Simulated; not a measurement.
Computed results, one entry a study.

### Mn3Pd5: which magnetic order is lowest

Symmetry: Cmmm, No. 65, orthorhombic system. The conventional cell has a = 7.169 Å, b = 8.168 Å, c = 4.099 Å, α = 90.00°, β = 90.00°, γ = 90.00°. Nearest to Mn lie 8 Pd at 2.60 to 2.72 Å. Mn has 10 Pd at 2.70 to 2.76 Å nearest. Pd has 8 Pd at 2.72 to 2.85 Å and 4 Mn at 2.75 Å nearest. Nearest to Pd lie 6 Mn at 2.72 to 2.73 Å and 6 Pd at 2.72 to 2.90 Å. Pd has 6 Mn at 2.60 to 2.76 Å and 6 Pd at 2.85 to 2.90 Å nearest. Farther neighbours are not listed.

- method: PBEsol; plane-wave spin-polarised DFT, collinear, default PAW files, self-consistent single point (and 2 further levels or steps)
- program: unnamed code
- settings of one run: cutoff 420 eV, 8×8×12 k-mesh, Fermi-Dirac occupations, smearing width 0.1 eV, start orbitals atoms, PAW set soft 2
- cost: 5 runs, 20 min in all on 4 threads of Arm Neoverse V1, shared host (the runs of this entry)
- notes: In doubt: couplings from runs with rigid moments are approximate, which bears on exchange couplings and what follows from them; warnings of the run leave room for a lower electronic state (in some of the runs), so energies may not be the lowest and differences between runs may mislead. The run is spin-polarised, with a total moment of -4.17 μB a cell. Functional: PBEsol. The cell is a computed entry of a database, at its computed volume; whether it is the phase that this substance takes at low temperature was not checked, so the results belong to this structure alone.
- lowest state found: ferrimagnetic (initial ferri +−−)
- largest site moment in that state: 3.89 μB
- net moment a cell in that state: -4.17 μB
- next state: ferromagnetic, 96.4 meV a magnetic atom higher

Of the runs that finished, the ferrimagnetic state from the start «ferri +−−» lies lowest, with moments up to 3.89 μB, 96 meV a magnetic atom below the next, a ferromagnetic state. The moments on Mn change by no more than 1 % between the orders, so they keep their size.

[Hosts, paths, dates, database ids (printed as entryN), source tags and the programs' standing remarks are cut or masked in the printed files.]

[Where a cell is said to come from a database of computed structures, the database is the Materials Project.]
